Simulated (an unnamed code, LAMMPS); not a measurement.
# F in place of O at several sites of amorphous 52In2O3-48Li2O (mol %) (125 atoms)

At which site of amorphous 52In2O3-48Li2O (mol %) (125 atoms) does F in place of O cost least, and what about the site decides it?

Main program and level: unnamed code; Kohn-Sham DFT, PBEsol, PAW (set soft_2), plane waves.

### Step 1. Starting point

The cell holds 125 atoms: 32 In, 30 Li and 63 O. Cell: a = 11.404 Å, b = 11.404 Å, c = 11.404 Å, α = 90.0°, β = 90.0°, γ = 90.0°. 125 atoms (32 Sc, 30 Li, 63 O) placed at random at 3.4 g/cm³, melted at 5000 K for 10 ps at fixed volume with the Morse and Coulomb pair potential with partial charges (Pedone, Malavasi, Menziani, Cormack and Segre, J. Phys. Chem. B 110, 11780 (2006)). Quenched from 5000 K to 300 K at 100 K/ps and fixed volume, held 10 ps at zero pressure, then minimised at fixed cell. Then Sc was replaced by In and the cell scaled by 1.023 (the potential has no terms for the new elements, so the cell is a start for a DFT relaxation).

What the set-up can't give: The quench rate of 100 K/ps is many orders above laboratory rates, so the cell is likely richer in defects and strain than a real sample. The starting topology of bonds comes from the classical model, and needn't be the one that DFT or experiment would give. Only the Γ point is sampled, in a cell whose shortest periodic width is 11 Å.

### Step 2. Single point at the start

A single point comes first, to see the forces before anything moves.

The input, input.yaml:

```yaml
crystal:
  lattice:
    - [11.40442, 0.0, 0.0]
    - [0.0, 11.40442, 0.0]
    - [0.0, 0.0, 11.40442]
  atoms:
    - { symbol: In, position: [0.60063, 0.55496, 0.93689] }
    - { symbol: In, position: [0.89228, 0.46931, 0.49086] }
    - { symbol: In, position: [0.72753, 0.02502, 0.87915] }
    - { symbol: In, position: [0.36944, 0.8893, 0.48333] }
    - { symbol: In, position: [0.12643, 0.93511, 0.19485] }
    - { symbol: In, position: [0.25076, 0.11332, 0.96164] }
    - { symbol: In, position: [0.96259, 0.20018, 0.3141] }
    - { symbol: In, position: [0.6873, 0.24862, 0.29571] }
    - { symbol: In, position: [0.16516, 0.69211, 0.443] }
    - { symbol: In, position: [0.11599, 0.62291, 0.74971] }
    - { symbol: In, position: [0.0542, 0.34583, 0.76645] }
    - { symbol: In, position: [0.2076, 0.3995, 0.48805] }
    - { symbol: In, position: [0.82035, 0.43095, 0.77809] }
    - { symbol: In, position: [0.22503, 0.11788, 0.70175] }
    - { symbol: In, position: [0.57235, 0.7946, 0.66619] }
    - { symbol: In, position: [0.89037, 0.69666, 0.27575] }
    - { symbol: In, position: [0.6784, 0.9736, 0.38079] }
    - { symbol: In, position: [0.35627, 0.64717, 0.22792] }
    - { symbol: In, position: [0.00856, 0.90248, 0.53473] }
    - { symbol: In, position: [0.2187, 0.10393, 0.39424] }
    - { symbol: In, position: [0.38922, 0.62511, 0.70322] }
    - { symbol: In, position: [0.88154, 0.73571, 0.78422] }
    - { symbol: In, position: [0.11559, 0.47849, 0.23036] }
    - { symbol: In, position: [0.60839, 0.78691, 0.16815] }
    - { symbol: In, position: [0.41242, 0.33529, 0.21013] }
    - { symbol: In, position: [0.51746, 0.2918, 0.82133] }
    - { symbol: In, position: [0.00391, 0.2225, 0.01701] }
    - { symbol: In, position: [0.08767, 0.69135, 0.07771] }
    - { symbol: In, position: [0.32678, 0.83918, 0.935] }
    - { symbol: In, position: [0.74535, 0.23715, 0.58494] }
    - { symbol: In, position: [0.65438, 0.5112, 0.2209] }
    - { symbol: In, position: [0.46122, 0.22477, 0.49849] }
    [... 87 atom lines left out ...]
    - { symbol: O, position: [0.54806, 0.20078, 0.17964] }
    - { symbol: O, position: [0.19406, 0.53237, 0.06749] }
    - { symbol: O, position: [0.62697, 0.1483, 0.44485] }
    - { symbol: O, position: [0.90362, 0.28336, 0.6826] }
    - { symbol: O, position: [0.54644, 0.9436, 0.24956] }
    - { symbol: O, position: [0.2311, 0.97205, 0.82381] }
kpoints:
  mp_grid: { grid: [1, 1, 1] }
hamiltonian:
  xc: pbesol
scf:
  occupations: { method: gaussian, width: 0.025 }
output:
  forces: true
```

The run is started by

```
$ dft run input.yaml --threads 4 --pin off --max-ram 8192MiB --backend cpu --events-out ev --progress --plain --runs-dir out
```

Numbers of over 12 decimals in the logs are rounded to 6 here.

Log:

```text
[...]
Pseudopotentials: kind: paw
Pseudopotential: In, paw, valence charge 13, recommended cutoff 420 eV (normal), In.paw
Pseudopotential: Li, paw, valence charge 3, recommended cutoff 420 eV (normal), Li.paw
Pseudopotential: O, paw, valence charge 6, recommended cutoff 420 eV (normal), O.paw
[... 3 lines on functional and potentials left out ...]
Crystal: 125 atoms, lattice volume = 1483.268 Å³
Basis set: ecut = 420 eV, 28991 PW (Γ), exchange–correlation on 160×160×160 points (8 copies of the dense FFT grid, shifted against one another)
Bands: 567, of which v1, the nominal top of the filled ones, is band 442 counted from 1 (441 counted from 0)
Symmetry: 1 space group operations
Space group: P1 (ITA 1), of the structure as read, at distance tolerance 1.1e-4 Å
k-points: 1
[... 9 lines on functional and potentials left out ...]
Initial density: superposition of atomic densities (neutral atoms: chi_scale 0, normalization atom), corrected by the library's trained network
Initial wavefunctions: pseudopotential atomic-orbital guess
[...]
SCF iter   1: F=—  HF=-218276.316195 eV  |F-HF|=—  |Δ(HF+E_count)|=         —  Δρ=1.50e-2  dr2=2.76e0  ethr=1.77e-3  ⟨swp⟩=6.0  Hψ=2445  notcnv=0  defer=38
preconditioner: auto → Resta (q_TF=auto, 2.503 Å⁻¹)  ε∞=4.1  [insulator: Δε(μ)=0.846 eV  Ē_g=15.663 eV  σ=0.025 eV  W_gap=1.00  n_scr=388 (ndim 8)  ℏωp=27.7 eV  f_vac=0.038  D(μ)=0.00/eV (n_scr^D=0)  ε∞_Penn≈4.1]
SCF iter   2: F=—  HF=-218275.580580 eV  |F-HF|=—  |Δ(HF+E_count)|=   7.36e-1  Δρ=3.21e-3  dr2=8.56e-2  ethr=3.12e-4  ⟨swp⟩=2.0  Hψ=830  notcnv=0  defer=117
SCF iter   3: F=—  HF=-218275.559963 eV  |F-HF|=—  |Δ(HF+E_count)|=   2.06e-2  Δρ=1.14e-3  dr2=1.60e-2  ethr=9.68e-6  ⟨swp⟩=2.0  Hψ=823  notcnv=0  defer=63
automatic band count: iteration 3 solves 513 bands in place of 567: the levels show a gap, and the empty bands left out lie too high to hold charge; the band table lists the bands solved (type scf.n_extra_bands for more)
SCF iter   4: F=—  HF=-218275.558595 eV  |F-HF|=—  |Δ(HF+E_count)|=   1.37e-3  Δρ=6.69e-4  dr2=5.88e-3  ethr=1.81e-6  ⟨swp⟩=2.0  Hψ=890  notcnv=0  defer=63
SCF iter   5: F=—  HF=-218275.557873 eV  |F-HF|=—  |Δ(HF+E_count)|=   7.22e-4  Δρ=1.95e-4  dr2=6.03e-4  ethr=6.65e-7  ⟨swp⟩=2.0  Hψ=817  notcnv=0  defer=63
[...]
SCF iter   9: F=—  HF=-218275.557582 eV  |F-HF|=—  |Δ(HF+E_count)|=   1.10e-6  Δρ=7.80e-6  dr2=8.87e-7  ethr=3.07e-10  ⟨swp⟩=2.0  Hψ=862  notcnv=0  defer=63
SCF iter  10: F=-218275.557583 eV  HF=-218275.557582 eV  |F-HF|=3.73e-8  |Δ(HF+E_count)|=   9.87e-8  Δρ=1.90e-6  dr2=6.70e-8  ethr=1.13e-11  ⟨swp⟩=2.0  Hψ=1817  notcnv=0
SCF 1 converged in 10 iterations: F = -218275.557583 eV  dr2 = 6.70e-8
[...]
SCF converged after 10 iterations
Free energy (F): -218275.557583 eV
Harris-Foulkes:  -218275.557582 eV  (|F-HF|=3.73e-8)
Internal energy: -218275.557583 eV  (E = F + TS)
E sigma→0 (E₀):  -218275.557583 eV
Fermi energy:    7.326036 eV
--- Per-component energies (eV) ---
[...]
Σ components = -218275.557583   (vs F -218275.557583, Δ=0.00e0)
--- Forces (eV/Å), atoms counted from 1 ---
  atom   1  In    -0.58936037     0.03091522     0.06388601
  atom   2  In     0.39286787     0.00175312     0.25026730
  atom   3  In    -0.00086578    -0.15249776    -0.70231098
  atom   4  In    -0.12766428     0.17489002    -0.22685542
[...]
atom 125  O     -0.44978489    -0.43215043    -0.27298668
  max |Σ_I F_I| component: 3.97e-5 eV/Å
```

Wall time 13 s (4 threads of Intel Xeon 6975P-C (Granite Rapids), shared host); peak memory 2.4 GiB.

In the SCF lines HF is the Harris–Foulkes energy and dr2 the Hartree energy of the density residual, in eV; the loop may stop once dr2 is under the threshold and the program's other checks hold. Hψ counts applications of the Hamiltonian.

The r.m.s. force at the start is 0.38 eV/Å.

### Step 3. Relaxation

With the cell held, the atoms are moved downhill towards a nearby minimum.

The input, input.yaml:

```yaml
crystal:
  lattice:
    - [11.40442, 0.0, 0.0]
    - [0.0, 11.40442, 0.0]
    - [0.0, 0.0, 11.40442]
  atoms:
    [... the 125 atom lines of step 2 ...]
kpoints:
  mp_grid: { grid: [1, 1, 1] }
hamiltonian:
  xc: pbesol
scf:
  occupations: { method: gaussian, width: 0.025 }
output:
  forces: true
relax:
  f_tol: 0.05
  max_steps: 120
```

Log:

```text
[...]
Crystal: 125 atoms, lattice volume = 1483.268 Å³
Basis set: ecut = 420 eV, 28991 PW (Γ), exchange–correlation on 160×160×160 points (8 copies of the dense FFT grid, shifted against one another)
Bands: 567, of which v1, the nominal top of the filled ones, is band 442 counted from 1 (441 counted from 0)
Symmetry: 1 space group operations
[...]
k-points: 1
[...]
SCF iter   1: F=—  HF=-218276.316195 eV  |F-HF|=—  |Δ(HF+E_count)|=         —  Δρ=1.50e-2  dr2=2.76e0  ethr=1.77e-3  ⟨swp⟩=6.0  Hψ=2445  notcnv=0  defer=38
[...]
SCF iter   7: F=-218275.557571 eV  HF=-218275.557576 eV  |F-HF|=5.44e-6  |Δ(HF+E_count)|=   1.46e-5  Δρ=4.10e-5  dr2=2.60e-5  ethr=7.07e-9  ⟨swp⟩=2.0  Hψ=1433  notcnv=0
SCF 1 converged in 7 iterations: F = -218275.557571 eV  dr2 = 2.60e-5
[...]
relax step   1: F+E_penalty+E_count = -218275.55757064 eV  Δ(F+E_penalty+E_count) = +0.000e0 eV  max|allowed force component| = 1.114e0 eV/Å  Δτ_max = 0.0000 Å  (7 SCF iters, dr2 threshold 6.25e-5 eV, accepted)
[...]
relax step   2: F+E_penalty+E_count = -218277.81429901 eV  Δ(F+E_penalty+E_count) = -2.257e0 eV  max|allowed force component| = 5.502e-1 eV/Å  Δτ_max = 0.1169 Å  (7 SCF iters, dr2 threshold 7.76e-5 eV, accepted)
[...]
relax step   3: F+E_penalty+E_count = -218278.42861057 eV  Δ(F+E_penalty+E_count) = -6.143e-1 eV  max|allowed force component| = 2.595e-1 eV/Å  Δτ_max = 0.0938 Å  (8 SCF iters, dr2 threshold 1.89e-5 eV, accepted)
relax step   4: F+E_penalty+E_count = -218278.88877041 eV  Δ(F+E_penalty+E_count) = -4.602e-1 eV  max|allowed force component| = 1.534e-1 eV/Å  Δτ_max = 0.2000 Å  (8 SCF iters, dr2 threshold 1.50e-5 eV, accepted)
relax step   5: F+E_penalty+E_count = -218279.04233256 eV  Δ(F+E_penalty+E_count) = -1.536e-1 eV  max|allowed force component| = 1.330e-1 eV/Å  Δτ_max = 0.2000 Å  (8 SCF iters, dr2 threshold 5.24e-6 eV, accepted)
relax step   6: F+E_penalty+E_count = -218279.14574716 eV  Δ(F+E_penalty+E_count) = -1.034e-1 eV  max|allowed force component| = 1.389e-1 eV/Å  Δτ_max = 0.2000 Å  (8 SCF iters, dr2 threshold 6.18e-6 eV, accepted)
relax step   7: F+E_penalty+E_count = -218279.17149133 eV  Δ(F+E_penalty+E_count) = -2.574e-2 eV  max|allowed force component| = 2.279e-1 eV/Å  Δτ_max = 0.1674 Å  (8 SCF iters, dr2 threshold 1.45e-5 eV, accepted)
relax step   8: F+E_penalty+E_count = -218279.17171010 eV  Δ(F+E_penalty+E_count) = -2.188e-4 eV  max|allowed force component| = 3.205e-1 eV/Å  Δτ_max = 0.1858 Å  (7 SCF iters, dr2 threshold 5.19e-5 eV, accepted)
relax step   9: F+E_penalty+E_count = -218279.22146622 eV  Δ(F+E_penalty+E_count) = -4.976e-2 eV  max|allowed force component| = 1.270e-1 eV/Å  Δτ_max = 0.2000 Å  (6 SCF iters, dr2 threshold 1.00e-4 eV, accepted)
relax step  10: F+E_penalty+E_count = -218279.21090831 eV  Δ(F+E_penalty+E_count) = +1.056e-2 eV  max|allowed force component| = 2.088e-1 eV/Å  Δτ_max = 0.2000 Å  (9 SCF iters, dr2 threshold 2.53e-6 eV, rejected (line search))
relax step  11: F+E_penalty+E_count = -218279.24294051 eV  Δ(F+E_penalty+E_count) = -2.147e-2 eV  max|allowed force component| = 6.909e-2 eV/Å  Δτ_max = 0.0653 Å  (10 SCF iters, accepted)
relax step  12: F+E_penalty+E_count = -218279.24474183 eV  Δ(F+E_penalty+E_count) = -1.801e-3 eV  max|allowed force component| = 5.102e-2 eV/Å  Δτ_max = 0.1000 Å  (10 SCF iters, accepted)
[...]
relax step  13: F+E_penalty+E_count = -218279.24901083 eV  Δ(F+E_penalty+E_count) = -4.269e-3 eV  max|allowed force component| = 2.510e-2 eV/Å  Δτ_max = 0.0363 Å  (9 SCF iters, accepted)
SCF converged after 9 iterations
Free energy (F): -218279.249011 eV
[...]
Internal energy: -218279.249011 eV  (E = F + TS)
E sigma→0 (E₀):  -218279.249011 eV
Fermi energy:    7.267102 eV
[...]
--- Forces (eV/Å), atoms counted from 1 ---
  atom   1  In    -0.01452608    -0.00339235    -0.00506493
  atom   2  In    -0.01868522     0.02510456    -0.00119304
  atom   3  In    -0.00088303    -0.00357487    -0.00219831
  atom   4  In    -0.00459632     0.01628555    -0.00319336
  atom   5  In    -0.00098802    -0.01253645    -0.00236760
  atom   6  In     0.00907139    -0.00563342    -0.00725861
  atom   7  In     0.01252510     0.00304436     0.00412822
  atom   8  In    -0.01002806     0.00477973    -0.01152089
  atom   9  In    -0.01166881     0.00003743    -0.00267353
  atom  10  In     0.00370793    -0.01659395    -0.00312841
  atom  11  In     0.00833068     0.00460730    -0.00794401
  atom  12  In    -0.00119075    -0.00206645     0.00675930
  atom  13  In    -0.01056632     0.00286740    -0.01082380
  atom  14  In    -0.01272262    -0.00547629     0.00349409
[...]
atom 124  O      0.00239509     0.00167036    -0.00340612
  atom 125  O      0.00149364     0.00148930    -0.00182035
  max |Σ_I F_I| component: 5.84e-5 eV/Å
--- Relaxed structure (13 steps of the walk, 12 accepted, 0 SCFs on fresh bases) ---
  F+E_penalty+E_count = -218279.24901083 eV   max|allowed force component| = 2.510e-2 eV/Å
  atoms:
    - { symbol: In, position: [0.579847, 0.556159, 0.919090] }
    - { symbol: In, position: [0.905880, 0.469715, 0.501624] }
    - { symbol: In, position: [0.731797, 0.036375, 0.875206] }
    - { symbol: In, position: [0.368685, 0.887249, 0.478592] }
[...]
- { symbol: O, position: [0.217997, 0.971490, 0.818192] }
```

The job ended after 2.5 min (4 threads; peak memory 2.4 GiB).

The relaxation converged after 13 steps, 3.69 eV below its start, with a largest force component of 0.025 eV/Å.

(Continued in part 2 of 3.)

[Logs are printed without paths, hosts, clocks, repeated set-up lines and the standing remarks that a program may print on its own settings, such as how far it seeks lower states.]

[Hosts, paths, dates, database ids (printed as entryN), source tags and the programs' standing remarks are cut or masked in the printed files.]
